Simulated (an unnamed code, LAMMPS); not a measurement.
**What do other settings change for amorphous Si (81 atoms)?**

Density of this cell: 2.29 g/cm³. The cell holds 81 atoms: 81 Si. Its edges and angles: a = 11.822 Å, b = 11.822 Å, c = 11.822 Å, α = 90.0°, β = 90.0°, γ = 90.0°. 81 atoms (81 Si) placed at random at 2.29 g/cm³, melted at 2500 K for 10 ps at fixed volume with the modified Tersoff potential (Kumagai, Izumi, Hara and Sakai, Comput. Mater. Sci. 39, 457 (2007)). Quenched from 2500 K to 700 K at 5 K/ps and fixed volume, annealed at 800 K for 50 ps, held 5 ps.

Geometry: as built.

Reference run: Kohn-Sham DFT, PBE, PAW (set soft_2), plane waves (unnamed code), cutoff 420 eV, Γ point, gaussian smearing of 0.025 eV.

```
r.m.s. force component                           : 0.704 eV/Å
pressure                                         : 0.4891 GPa
gap (highest filled to lowest empty level) : 0.1329 eV
SCF cycles                                       : 11
time                                             : 5.9 s on 4 threads of AMD EPYC 9B45 (Zen 5), shared host
```

Variants, in no order:
A. functional r2SCAN (500 eV)
B. functional PBEsol
C. functional LDA

In doubt: the hybrid run may have settled on a false gap or state (in some of the runs), so the values of those runs are not to be relied on; a hybrid run on one k-point (in some of the runs), which bears on gaps, levels and energies.

Q: Order the variants from the smallest to the largest r.m.s. change of the forces.

B, C, A.

```csv
variant,"Δ force, r.m.s. (meV/Å)",share of r.m.s. force (%)
B. functional PBEsol,21.9,3.11
C. functional LDA,41.4,5.88
A. functional r2SCAN (500 eV),79.3,11.3
```

[Logs are printed without paths, hosts, clocks, repeated set-up lines and the standing remarks that a program may print on its own settings, such as how far it seeks lower states.]

[Hosts, paths, dates, database ids (printed as entryN), source tags and the programs' standing remarks are cut or masked in the printed files.]
